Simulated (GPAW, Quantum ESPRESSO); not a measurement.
# AlHO2 (delta-AlOOH, Pmn2_1): the O K absorption edge, part 4 of 6

Do two independent programs agree on the O K edge of AlHO2 (delta-AlOOH, Pmn2_1)? The same cell and functional are run with XSpectra and with GPAW.

Quantum ESPRESSO 7.5 and GPAW 26.7.0; core-hole supercells, plane-wave PAW LDA.

So far. Step 8 (Spectrum with FCH, O atom 3 (Quantum ESPRESSO)): The hole costs E(hole) − E(ground) = 526.47 eV, and the lowest empty level of the hole cell lies at 12.01 eV, which puts the zero at 538.48 eV. One term is added: -8.83 eV, since the hole is spin-paired here and a spin-polarised one costs that much less in the free atom (computed apart). The photon energy is then 529.65 eV.

### Step 12. Ground state of the crystal (GPAW)

Level of this step: plane-wave PAW DFT, LDA, self-consistent field (GPAW).

The second program starts from its own ground state, on the same cell and functional.

File scf.py:

```python
import numpy as np
from ase import Atoms
from ase.parallel import parprint, paropen
from gpaw import GPAW, PW, FermiDirac, Mixer, MixerDif, setup_paths
from gpaw.test import gen
setup_paths.insert(0, '.')
gen('O', name='nch1s', xcname='LDA', corehole=(1, 0, 0), write_xml=True)
from gpaw.mpi import world
world.barrier()

atoms = Atoms('Al2O4H2',
    cell=[[2.83203, 0, 0],
     [0, 4.22417, 0],
     [0, 0, 4.71247]],
    scaled_positions=[[0.5, 0.2749, 0.5],
     [0, 0.7251, 0],
     [0.5, 0.9992, 0.853],
     [0, 0.0008, 0.353],
     [0.5, 0.4987, 0.156],
     [0, 0.5013, 0.656],
     [0.5, 0.1998, 0.9834],
     [0, 0.8002, 0.4834]],
    pbc=True)
atoms.calc = calc = GPAW(legacy_gpaw=True, mode=PW(500, force_complex_dtype=True), xc='LDA', setups={2: 'nch1s'},
    kpts={'size': (9, 6, 5), 'gamma': True}, occupations=FermiDirac(0.05),
    charge=0, mixer=Mixer(0.1, 5, 50), maxiter=150,
    convergence={'density': 0.0001, 'eigenstates': 1e-6}, txt='scf.txt')
energy = atoms.get_potential_energy() + calc.get_reference_energy()
ef = calc.get_fermi_level()
out = dict(energy=energy, fermi=ef, forces=atoms.get_forces().tolist())
parprint(f'all-electron energy {energy:.4f} eV, Fermi level {ef:.4f} eV')
ev = np.array([[calc.get_eigenvalues(k, s) for k in range(len(calc.get_ibz_k_points()))] for s in range(calc.get_number_of_spins())])
out['homo'], out['lumo'], out['counts'] = ev[ev < ef].max(), ev[ev > ef].min(), sorted(set((ev < ef).sum((0, 2)).tolist()))
out['filled'] = (ev[:, 0] < ef).sum(1).tolist()
import json
with paropen('out.json', 'w') as f:
    json.dump(out, f)
```

Started as:

```console
$ OMP_NUM_THREADS=1 mpirun -n 4 gpaw python scf.py
```

Numbers of over 12 decimals in the logs are rounded to 6 here.

The log of the run:

```text
Input parameters:
  convergence: {density: 0.0001,
                eigenstates: 1e-06}
  kpts: {gamma: True,
         size: (9, 6, 5)}
  maxiter: 150
  mixer: {backend: pulay,
          beta: 0.1,
          method: separate,
          nmaxold: 5,
          weight: 50}
  mode: {ecut: 500.0,
         force_complex_dtype: True,
         name: pw}
  occupations: {fixmagmom: False,
                name: fermi-dirac,
[...]
--------------------------------
2s(2) :    -0.872866     1.079797
*s    :     0.127134
2p(4) :    -0.337925     0.876472
*p    :     0.662075
*d    :     0.000000
--------------------------------

Diagonalizing with gridspacing h=0.050

state   all-electron     PAW
-------------------------------
2s:      -0.872866    -0.873954
2p:      -0.337925    -0.341740
*d:                    0.050276
*f:                    0.077289
-------------------------------
all-electron energy -21349.4693 eV, Fermi level 6.3629 eV
[key lines of the parts left out:]
Converged after 14 iterations.
Dipole moment: (-0.000000, -0.000000, 1.128190) |e|*Ang
Free energy:    -56.736508
Fermi level: 6.36292
```

The mesh shows a gap of 5.91 eV, so the hole is first treated in a charged cell, without the excited electron.

### Step 13. Spectrum without a core hole, O atom 3 (GPAW)

This cheap baseline ignores the attraction of the hole: it shows the absorber's empty states as they are in the ground state. The data set with a hole of occupation 0 only carries the core orbital.

File xas.py:

```python
import numpy as np
from ase import Atoms
from ase.parallel import parprint, paropen
from gpaw import GPAW, PW, FermiDirac, Mixer, MixerDif, setup_paths
from gpaw.test import gen
setup_paths.insert(0, '.')
gen('O', name='nch1s', xcname='LDA', corehole=(1, 0, 0), write_xml=True)
from gpaw.mpi import world
world.barrier()

atoms = Atoms('Al2O4H2',
    cell=[[2.83203, 0, 0],
     [0, 4.22417, 0],
     [0, 0, 4.71247]],
    scaled_positions=[[0.5, 0.2749, 0.5],
     [0, 0.7251, 0],
     [0.5, 0.9992, 0.853],
     [0, 0.0008, 0.353],
     [0.5, 0.4987, 0.156],
     [0, 0.5013, 0.656],
     [0.5, 0.1998, 0.9834],
     [0, 0.8002, 0.4834]],
    pbc=True)
atoms.calc = calc = GPAW(legacy_gpaw=True, mode=PW(500, force_complex_dtype=True), xc='LDA', setups={2: 'nch1s'},
    kpts={'size': (9, 6, 5), 'gamma': True}, occupations=FermiDirac(0.02),
    charge=0, mixer=Mixer(0.1, 5, 50), maxiter=150,
    convergence={'density': 0.0001, 'eigenstates': 1e-6}, txt='scf.txt')
energy = atoms.get_potential_energy() + calc.get_reference_energy()
ef = calc.get_fermi_level()
out = dict(energy=energy, fermi=ef, forces=atoms.get_forces().tolist())
parprint(f'all-electron energy {energy:.4f} eV, Fermi level {ef:.4f} eV')
ev = np.array([[calc.get_eigenvalues(k, s) for k in range(len(calc.get_ibz_k_points()))] for s in range(calc.get_number_of_spins())])
out['homo'], out['lumo'], out['counts'] = ev[ev < ef].max(), ev[ev > ef].min(), sorted(set((ev < ef).sum((0, 2)).tolist()))
out['filled'] = (ev[:, 0] < ef).sum(1).tolist()

from ase.units import Ha
from gpaw.xas import dipole_matrix_elements
nb = int(calc.get_number_of_electrons() / 2) + 37
top = nb
nscf = calc.fixed_density(kpts={'size': (8, 5, 5), 'gamma': True},
    convergence={'eigenstates': 1.0}, txt='nscf.txt')
nscf.diagonalize_full_hamiltonian(nbands=nb)
cell = atoms.cell.array
ops = [cell.T @ U.T @ np.linalg.inv(cell.T) for U in nscf.wfs.kd.symmetry.op_scc]
filled = [16]  # bands filled in the ground state, by spin
E = np.arange(-25, 34, 0.1)
fwhm = np.interp(E, [4, 25], [0.9, 3.5])
Y, X, zero, highest = 0, 0, 1e9, 1e9
for spin in range(nscf.get_number_of_spins()):
    wfs = nscf.wfs
    mine = wfs.bd.get_slice()  # this rank's bands
    A = dipole_matrix_elements(wfs.setups[2])
    eps = np.zeros((wfs.kd.nibzkpts, nb))
    d = np.zeros((3, A.shape[1], wfs.kd.nibzkpts, nb), complex)
    for kpt in wfs.kpt_u:
        if kpt.s == spin and 2 in kpt.P_ani:
            eps[kpt.k, mine] = kpt.eps_n * Ha
            d[:, :, kpt.k, mine] = (kpt.weight * wfs.nspins / 2) ** 0.5 * np.inner(A, kpt.P_ani[2])
    world.sum(eps)
    world.sum(d)
    T = np.einsum('amkn,bmkn->abkn', d, d.conj()).real
    T = sum(np.einsum('ai,ijkn,bj->abkn', R, T, R) for R in ops) / len(ops)
    empty = np.ones_like(eps, bool) & (np.arange(nb) >= filled[spin])
    zero, highest = min(zero, eps[empty].min()), min(highest, eps[:, top - 1].min())
    lines = [(eps, T, empty)] if spin == 0 else lines + [(eps, T, empty)]
for eps, T, empty in lines:
    f = np.einsum('aakn->akn', T).reshape(3, -1)
    x = eps.ravel() - zero
    w = np.interp(x, E, fwhm) / 2.35482
    g = np.exp(-0.5 * ((E[:, None] - x) / w) ** 2) / (w * (2 * np.pi) ** 0.5)
    Y = Y + (f * empty.ravel()) @ g.T
    X = X + (f * ~empty.ravel()) @ g.T
out.update(E=E.round(2).tolist(), xas=Y.tolist(), xes=X.tolist(), zero=zero, valid=highest - zero, nk=len(eps), nb=nb)
for i in range(0, len(E), 10):
    parprint(f'{E[i]:7.2f}', *(f'{v:10.3e}' for v in Y[:, i]))
import json
with paropen('out.json', 'w') as f:
    json.dump(out, f)
```

Started as:

```console
$ OMP_NUM_THREADS=1 mpirun -n 4 gpaw python xas.py
```

The log of the run:

```text
Input parameters:
  convergence: {density: 0.0001,
                eigenstates: 1e-06}
  kpts: {gamma: True,
         size: (9, 6, 5)}
  maxiter: 150
  mixer: {backend: pulay,
          beta: 0.1,
          method: separate,
          nmaxold: 5,
          weight: 50}
  mode: {ecut: 500.0,
         force_complex_dtype: True,
         name: pw}
  occupations: {fixmagmom: False,
                name: fermi-dirac,
[...]
*p    :     0.662075
*d    :     0.000000
--------------------------------

Diagonalizing with gridspacing h=0.050

state   all-electron     PAW
-------------------------------
2s:      -0.872866    -0.873954
2p:      -0.337925    -0.341740
*d:                    0.050276
*f:                    0.077289
-------------------------------
all-electron energy -21349.4693 eV, Fermi level 6.3129 eV
[...]
32.00  4.953e-05  2.789e-05  3.657e-05
  33.00  3.036e-05  1.691e-05  2.371e-05
[key lines of the parts left out:]
Converged after 14 iterations.
Dipole moment: (-0.000000, -0.000000, 1.128190) |e|*Ang
Free energy:    -56.736508
Fermi level: 6.31292
```

The O K spectrum, O atom 3, no core hole (energy from the lowest empty level; intensity scaled to a mean of 1 over the first 20 eV; polarised curves are means over the symmetry-equivalent atoms):

| E (eV) | isotropic | ε ∥ x | ε ∥ y | ε ∥ z |
| --- | --- | --- | --- | --- |
| -2.0 | 0.00 | 0.00 | 0.00 | 0.00 |
| -1.5 | 0.00 | 0.00 | 0.00 | 0.00 |
| -1.0 | 0.00 | 0.00 | 0.00 | 0.00 |
| -0.5 | 0.00 | 0.00 | 0.00 | 0.00 |
| 0.0 | 0.00 | 0.00 | 0.00 | 0.00 |
| 0.5 | 0.02 | 0.02 | 0.02 | 0.02 |
| 1.0 | 0.06 | 0.06 | 0.05 | 0.06 |
| 1.5 | 0.10 | 0.10 | 0.08 | 0.10 |
| 2.0 | 0.19 | 0.21 | 0.13 | 0.23 |
| 2.5 | 0.37 | 0.41 | 0.28 | 0.42 |
| 3.0 | 0.65 | 0.73 | 0.49 | 0.74 |
| 3.5 | 1.05 | 1.31 | 0.75 | 1.08 |
| 4.0 | 1.27 | 1.52 | 1.05 | 1.24 |
| 4.5 | 1.46 | 1.79 | 1.39 | 1.18 |
| 5.0 | 1.46 | 1.87 | 1.34 | 1.17 |
| 5.5 | 1.42 | 1.69 | 1.21 | 1.36 |
| 6.0 | 1.48 | 1.49 | 1.24 | 1.70 |
| 6.5 | 1.82 | 1.70 | 1.49 | 2.26 |
| 7.0 | 2.41 | 2.36 | 1.94 | 2.92 |
| 7.5 | 2.83 | 2.66 | 2.56 | 3.27 |
| 8.0 | 3.09 | 2.37 | 3.58 | 3.33 |
| 8.5 | 3.21 | 2.03 | 4.48 | 3.13 |
| 9.0 | 2.90 | 1.76 | 4.49 | 2.45 |
| 9.5 | 2.31 | 1.45 | 3.75 | 1.74 |
| 10.0 | 1.73 | 1.10 | 2.75 | 1.34 |
| 10.5 | 1.22 | 0.77 | 1.77 | 1.12 |
| 11.0 | 0.80 | 0.54 | 0.98 | 0.88 |
| 11.5 | 0.51 | 0.42 | 0.49 | 0.62 |
| 12.0 | 0.37 | 0.42 | 0.26 | 0.43 |
| 12.5 | 0.36 | 0.52 | 0.19 | 0.36 |
| 13.0 | 0.40 | 0.67 | 0.18 | 0.36 |
| 13.5 | 0.44 | 0.75 | 0.19 | 0.38 |
| 14.0 | 0.46 | 0.73 | 0.23 | 0.41 |
| 14.5 | 0.45 | 0.64 | 0.28 | 0.45 |
| 15.0 | 0.45 | 0.53 | 0.34 | 0.48 |
| 15.5 | 0.45 | 0.45 | 0.41 | 0.50 |
| 16.0 | 0.46 | 0.40 | 0.47 | 0.50 |
| 16.5 | 0.47 | 0.38 | 0.52 | 0.50 |
| 17.0 | 0.47 | 0.38 | 0.55 | 0.49 |
| 17.5 | 0.48 | 0.39 | 0.57 | 0.49 |
| 18.0 | 0.49 | 0.41 | 0.57 | 0.49 |
| 18.5 | 0.49 | 0.42 | 0.57 | 0.48 |
| 19.0 | 0.50 | 0.45 | 0.56 | 0.49 |
| 19.5 | 0.50 | 0.47 | 0.54 | 0.50 |
| 20.0 | 0.52 | 0.51 | 0.54 | 0.51 |
| 20.5 | 0.54 | 0.54 | 0.54 | 0.54 |
| 21.0 | 0.57 | 0.58 | 0.56 | 0.55 |
| 21.5 | 0.59 | 0.62 | 0.59 | 0.57 |
| 22.0 | 0.61 | 0.65 | 0.61 | 0.57 |
| 22.5 | 0.62 | 0.67 | 0.62 | 0.56 |
| 23.0 | 0.60 | 0.66 | 0.60 | 0.54 |
| 23.5 | 0.57 | 0.64 | 0.56 | 0.50 |
| 24.0 | 0.53 | 0.60 | 0.51 | 0.47 |
| 24.5 | 0.49 | 0.56 | 0.46 | 0.43 |
| 25.0 | 0.45 | 0.54 | 0.42 | 0.41 |
| 25.5 | 0.44 | 0.52 | 0.39 | 0.40 |
| 26.0 | 0.43 | 0.52 | 0.37 | 0.40 |
| 26.5 | 0.43 | 0.53 | 0.36 | 0.40 |
| 27.0 | 0.43 | 0.54 | 0.36 | 0.41 |
| 27.5 | 0.44 | 0.54 | 0.35 | 0.41 |
| 28.0 | 0.44 | 0.55 | 0.35 | 0.42 |
| 28.5 | 0.45 | 0.56 | 0.36 | 0.43 |
| 29.0 | 0.46 | 0.58 | 0.36 | 0.44 |

Main maxima below 24 eV (height): 8.4 eV (3.22) and 22.4 eV (0.62). 

The same matrix elements for filled bands give the O K emission of O atom 3 (ground-state approximation; energy from the lowest empty level, largest value 1):

| E (eV) | emission |
| --- | --- |
| -24.00 | 0.01 |
| -23.25 | 0.01 |
| -22.50 | 0.00 |
| -21.75 | 0.00 |
| -21.00 | 0.00 |
| -20.25 | 0.00 |
| -19.50 | 0.00 |
| -18.75 | 0.00 |
| -18.00 | 0.00 |
| -17.25 | 0.00 |
| -16.50 | 0.00 |
| -15.75 | 0.00 |
| -15.00 | 0.00 |
| -14.25 | 0.00 |
| -13.50 | 0.07 |
| -12.75 | 0.42 |
| -12.00 | 0.57 |
| -11.25 | 0.48 |
| -10.50 | 0.34 |
| -9.75 | 0.47 |
| -9.00 | 0.63 |
| -8.25 | 0.87 |
| -7.50 | 0.99 |
| -6.75 | 0.71 |
| -6.00 | 0.19 |
| -5.25 | 0.01 |
| -4.50 | 0.00 |
| -3.75 | 0.00 |
| -3.00 | 0.00 |
| -2.25 | 0.00 |
| -1.50 | 0.00 |
| -0.75 | 0.00 |
| 0.00 | 0.00 |
| 0.75 | 0.00 |
| 1.50 | 0.00 |
| 2.25 | 0.00 |
| 3.00 | 0.00 |

Emission maxima: -12.2 eV (0.59) and -7.6 eV (1.00).

### Step 14. Reference energy of the supercell (GPAW)

Total energies of two programs can't be mixed, so the cell and mesh of GPAW's hole run get a reference energy of their own.

File scf.py:

```python
import numpy as np
from ase import Atoms
from ase.parallel import parprint, paropen
from gpaw import GPAW, PW, FermiDirac, Mixer, MixerDif, setup_paths
from gpaw.test import gen
setup_paths.insert(0, '.')
gen('O', name='nch1s', xcname='LDA', corehole=(1, 0, 0), write_xml=True)
from gpaw.mpi import world
world.barrier()

atoms = Atoms('Al8O16H8',
    cell=[[0, 4.22417, 4.71247],
     [0, -4.22417, 4.71247],
     [5.66406, -4.22417, 0]],
    scaled_positions=[[0.51245, 0.98755, 0.25],
     [0.01245, 0.48755, 0.25],
     [0.26245, 0.23755, 0.75],
     [0.76245, 0.73755, 0.75],
     [0.36255, 0.63745, 0],
     [0.86255, 0.13745, 0],
     [0.11255, 0.88745, 0.5],
     [0.61255, 0.38745, 0.5],
     [0.0511, 0.8019, 0.25],
     [0.5511, 0.3019, 0.25],
     [0.8011, 0.0519, 0.75],
     [0.3011, 0.5519, 0.75],
     [0.1769, 0.1761, 0],
     [0.6769, 0.6761, 0],
     [0.9269, 0.4261, 0.5],
     [0.4269, 0.9261, 0.5],
     [0.45235, 0.70365, 0.25],
     [0.95235, 0.20365, 0.25],
     [0.20235, 0.95365, 0.75],
     [0.70235, 0.45365, 0.75],
     [0.57865, 0.07735, 0],
     [0.07865, 0.57735, 0],
     [0.32865, 0.32735, 0.5],
     [0.82865, 0.82735, 0.5],
     [0.7166, 0.2668, 0.25],
     [0.2166, 0.7668, 0.25],
     [0.4666, 0.5168, 0.75],
     [0.9666, 0.0168, 0.75],
     [0.6418, 0.8416, 0],
     [0.1418, 0.3416, 0],
     [0.3918, 0.0916, 0.5],
     [0.8918, 0.5916, 0.5]],
    pbc=True)
atoms.calc = calc = GPAW(legacy_gpaw=True, mode=PW(500, force_complex_dtype=True), xc='LDA', setups={8: 'nch1s'},
    kpts={'size': (4, 4, 4), 'gamma': True}, occupations=FermiDirac(0.02),
    charge=0, mixer=Mixer(0.1, 5, 50), maxiter=150,
    convergence={'density': 0.0001, 'eigenstates': 1e-6}, txt='scf.txt')
energy = atoms.get_potential_energy() + calc.get_reference_energy()
ef = calc.get_fermi_level()
out = dict(energy=energy, fermi=ef, forces=atoms.get_forces().tolist())
parprint(f'all-electron energy {energy:.4f} eV, Fermi level {ef:.4f} eV')
ev = np.array([[calc.get_eigenvalues(k, s) for k in range(len(calc.get_ibz_k_points()))] for s in range(calc.get_number_of_spins())])
out['homo'], out['lumo'], out['counts'] = ev[ev < ef].max(), ev[ev > ef].min(), sorted(set((ev < ef).sum((0, 2)).tolist()))
out['filled'] = (ev[:, 0] < ef).sum(1).tolist()
import json
with paropen('out.json', 'w') as f:
    json.dump(out, f)
```

Started as:

```console
$ OMP_NUM_THREADS=1 mpirun -n 4 gpaw python scf.py
```

The log of the run:

```text
Input parameters:
  convergence: {density: 0.0001,
                eigenstates: 1e-06}
  kpts: {gamma: True,
         size: (4, 4, 4)}
  maxiter: 150
  mixer: {backend: pulay,
          beta: 0.1,
          method: separate,
          nmaxold: 5,
          weight: 50}
  mode: {ecut: 500.0,
         force_complex_dtype: True,
         name: pw}
  occupations: {fixmagmom: False,
                name: fermi-dirac,
[...]
--------------------------------
2s(2) :    -0.872866     1.079797
*s    :     0.127134
2p(4) :    -0.337925     0.876472
*p    :     0.662075
*d    :     0.000000
--------------------------------

Diagonalizing with gridspacing h=0.050

state   all-electron     PAW
-------------------------------
2s:      -0.872866    -0.873954
2p:      -0.337925    -0.341740
*d:                    0.050276
*f:                    0.077289
-------------------------------
all-electron energy -85397.8948 eV, Fermi level 6.3130 eV
[key lines of the parts left out:]
Converged after 15 iterations.
Dipole moment: (-0.000001, -0.329732, 1.325132) |e|*Ang
Free energy:   -226.963579
Fermi level: 6.31299
```

Reference energy: -85397.895 eV with the cores included.

(Part 4 of 6 ends here.)

[Banner, clock and machine lines of the logs are left out without a mark of their own.]

[Logs are printed without paths, hosts, clocks, repeated set-up lines and the standing remarks that a program may print on its own settings, such as how far it seeks lower states.]

[Hosts, paths, dates, database ids (printed as entryN), source tags and the programs' standing remarks are cut or masked in the printed files.]

[Lists of maxima count a maximum above −3 eV only where it reaches 4 % of the highest in the window and stands out from its surroundings by 2 % of it (1.5 % where it reaches 55 %); shoulders and weaker maxima are passed over, and of the rest the first, up to two pre-edge ones and the few strongest are named.]
